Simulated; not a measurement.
## Cs2MnS2: exchange against strain, a fit and a prediction

One exchange coupling of Cs2MnS2 was computed for several values of isotropic strain. Fit a simple law to all rows but one, and predict the row left out.

Program: an electronic-structure code. Level of theory: LDA with U = 4 eV on Mn d; plane-wave spin-polarised DFT, collinear, default PAW files, exchange couplings from one run's states. Results are calculated unless marked as measured.

In doubt: warnings of the run leave room for a lower electronic state (in some of the runs), so energies may not be the lowest and differences between runs may mislead.

**1. The starting structure**

Symmetry: C2/c, No. 15, monoclinic system. The conventional cell has a = 15.374 Å, b = 7.372 Å, c = 6.513 Å, α = 90.00°, β = 114.98°, γ = 90.00°. Nearest to Cs lie 6 S at 3.56 to 3.87 Å and 2 Mn at 3.64 Å. Mn has 4 S at 2.46 Å nearest. Nearest to S lie 2 Mn at 2.46 Å and 6 Cs at 3.56 to 3.87 Å. Farther neighbours and most contacts between anions are not listed.

**2. The reference run**

Input file input.yaml:

```yaml
crystal:
  lattice:
    - [7.6868785229, -3.685804219, 0.0]
    - [7.6868785229, 3.685804219, 0.0]
    - [-2.7502016202, 0.0, 5.9043801506]
  atoms:
    - { symbol: Cs, position: [0.48889036, 0.81003947, 0.64940749] }
    - { symbol: Cs, position: [0.51110964, 0.18996053, 0.35059251] }
    - { symbol: Cs, position: [0.18996053, 0.51110964, 0.85059251] }
    - { symbol: Cs, position: [0.81003947, 0.48889036, 0.14940749] }
    - { symbol: Mn, position: [3.699e-05, 0.99996301, 0.75], spin: 4.2 }
    - { symbol: Mn, position: [0.99996301, 3.699e-05, 0.25], spin: -4.2 }
    - { symbol: S, position: [0.08063938, 0.73096034, 0.40597654] }
    - { symbol: S, position: [0.91936062, 0.26903966, 0.59402346] }
    - { symbol: S, position: [0.26903966, 0.91936062, 0.09402346] }
    - { symbol: S, position: [0.73096034, 0.08063938, 0.90597654] }
magnetization:
  spin_polarized: true
kpoints:
  mp_grid: { grid: [4, 4, 6] }
  band_path:
    path:
      - [0.0, 0.0, 0.0]
      - [-0.3199489082, 0.3199489082, 0.0]
      - [-0.6800510918, -0.3199489082, 0.0]
      - [-0.5, -0.5, 0.0]
      - [0.0, 0.0, 0.0]
      - [-0.5, -0.5, 0.5]
      - [-0.749761949, -0.250238051, 0.5]
    npoints: 11
hamiltonian:
  xc: lda
  hubbard:
    sites: [{ species: Mn, l: d, u_eff: 4.0, starting_ns: occupation_matrices }]
    projectors: ortho-atomic
scf:
  occupations: { method: fermi_dirac, width: 0.05 }
  lower_state_search: "off"
output:
  write_bands: true
  eigenstates:
    nscf_kmesh: { grid: [4, 4, 6] }
    top_band: c90
    exchange_couplings: { magnetic: [{ species: Mn }] }
checkpoint:
  read: ground.run
```

On the command line:

```sh
$ dft run input.yaml --threads 4 --pin off --max-ram 15360MiB --backend cpu --events-out ev --progress --plain --runs-dir out
```

Numbers of over 12 decimals in the logs are rounded to 6 here.

Log:

```text
[...]
k-point 0 ↑: bands = [... 41 lower, 4.3282, 4.4396, 4.6440, 4.6652, 7.1223, 8.3313, 8.3789, 8.4050, ... 11 higher]
  k-point 1 ↑: bands = [... 41 lower, 4.2549, 4.3716, 4.7000, 4.7161, 7.4757, 8.2430, 8.2921, 8.3849, ... 11 higher]
  k-point 2 ↑: bands = [... 41 lower, 4.0294, 4.4009, 4.7548, 4.8264, 8.0806, 8.1598, 8.1972, 8.3189, ... 11 higher]
  k-point 33 ↓: bands = [... 41 lower, 4.0090, 4.4090, 4.7734, 4.8674, 8.0617, 8.0987, 8.2739, 8.3859, ... 11 higher]
Occupation matrices written to <dir>
[key lines of the parts left out:]
SCF converged after 13 iterations
Magnetization: 0.0000 μB (45.0000 up, 45.0000 down)
Free energy (F): -33187.162851 eV
Fermi energy:    6.071212 eV
```

The job ended after 8.2 min (4 threads of Arm Neoverse V2, shared host; peak memory 3.8 GiB; 32 min of CPU time).

The state is antiferromagnetic, the couplings are taken by the formula for constrained moments, and E = −Σ J_ij e_i·e_j over ordered pairs of unit vectors. The series follows the Mn–Mn pairs at 3.26 Å that are the strongest in this run. The other runs scale the cell and the atoms with it by 1 + ε, without relaxing, and converge the same order anew.

**3. The series**

| strain ε (%) | J (meV) | mean-field temperature (K) | largest moment (μB) | cheapest rotation on the mesh | gap |
| --- | --- | --- | --- | --- | --- |
| -4 | -34.88 | 529 | 4.05 | negative | open |
| -2 | -26.86 | 409 | 4.15 | negative | open |
| 0 | -20.64 | 315 | 4.23 | negative | open |
| +2 | ? | ? | ? | ? | ? |
| +4 | -12.1 | 185 | 4.37 | negative | open |

The cheapest rotation is the lowest energy of a small turn of the moments; a negative one marks a state that is not the lowest by its couplings. Wanted: J at strain ε = +2 %.

**4. The fit**

J is a net of several terms, and no law is assured; as a first guess try a power of the distance, |J| ∝ d^(−n), a straight line of ln|J| against ln(1 + ε): ln|J| = a + b ln(1 + ε), with n = −b.

| x = ln(1 + ε) | y = ln\|J\| | x − x̄ | y − ȳ | fit |
| --- | --- | --- | --- | --- |
| -0.04082 | 3.552 | -0.0354 | 0.461 | 3.559 |
| -0.02020 | 3.291 | -0.0148 | 0.200 | 3.286 |
| 0 | 3.027 | 0.00545 | -0.0635 | 3.019 |
| 0.03922 | 2.493 | 0.0447 | -0.598 | 2.499 |

With x̄ = -0.005451 and ȳ = 3.091, least squares gives b = Σ(x − x̄)(y − ȳ)/Σ(x − x̄)² = -13.25 and a = ȳ − b x̄ = 3.019. At x = 0.01980 the line gives y = 2.756, so J = -15.7 meV.

**5. Summary of results**

| Property | Result |
| --- | --- |
| J predicted by the fit | -15.7 meV |
| J of the withheld run | -15.8 meV |
| mean-field temperature of the withheld run | 242 K |
| largest moment of the withheld run | 4.30 μB |
| its cheapest rotation and gap | negative, open |

In words: The fit predicts -15.7 meV, and the withheld run gave -15.8 meV: a miss of under 1 %. The line holds the rows used within 1 % of J. In 5 of the 5 runs the program gave no Tyablikov temperature (state not lowest). In every row the state is not the lowest by its own couplings, so another order may lie lower. Where the cheapest rotation is negative the state is not the lowest by its own couplings, or nearly so, and the mean-field temperature can be that of another order; the fit is made on J alone.

**Limits.** Computed site moments are counted inside spheres whose size follows the cell. Atoms were strained with the cell and not relaxed. Temperatures are mean-field values for classical spins, which lie above the model's own transition. Against total energies, these couplings put the other orders at 83 meV («ferro ++», self-consistent 85) a magnetic atom above «antiferro +−» (free energies at a smearing of 0.05 eV; pairs out to 9.8 Å, the last 1 Å of which moves the sums by up to 0.17 meV; q in fractions of the reciprocal vectors of the smallest cell). The cell is a computed entry of a database, at its computed volume; whether it is the phase that this substance takes at low temperature was not checked, so the results belong to this structure alone. Left out of this account: 1 Monte Carlo run that failed a check (kept pairs that miss the full mean field or do not join the spins in all directions, a cold end out of equilibrium, or a doubtful anisotropy). The program's own search for lower states was off in the run that this rests on.

[Logs and program files are shortened in this print: banners, set-up blocks, solver, clock and traceback lines can be left out without a mark of their own.]

[Logs are printed without paths, hosts, clocks, repeated set-up lines and the standing remarks that a program may print on its own settings, such as how far it seeks lower states.]

[Hosts, paths, dates, database ids (printed as entryN), source tags and the programs' standing remarks are cut or masked in the printed files.]

[Where a cell is said to come from a database of computed structures, the database is the Materials Project.]
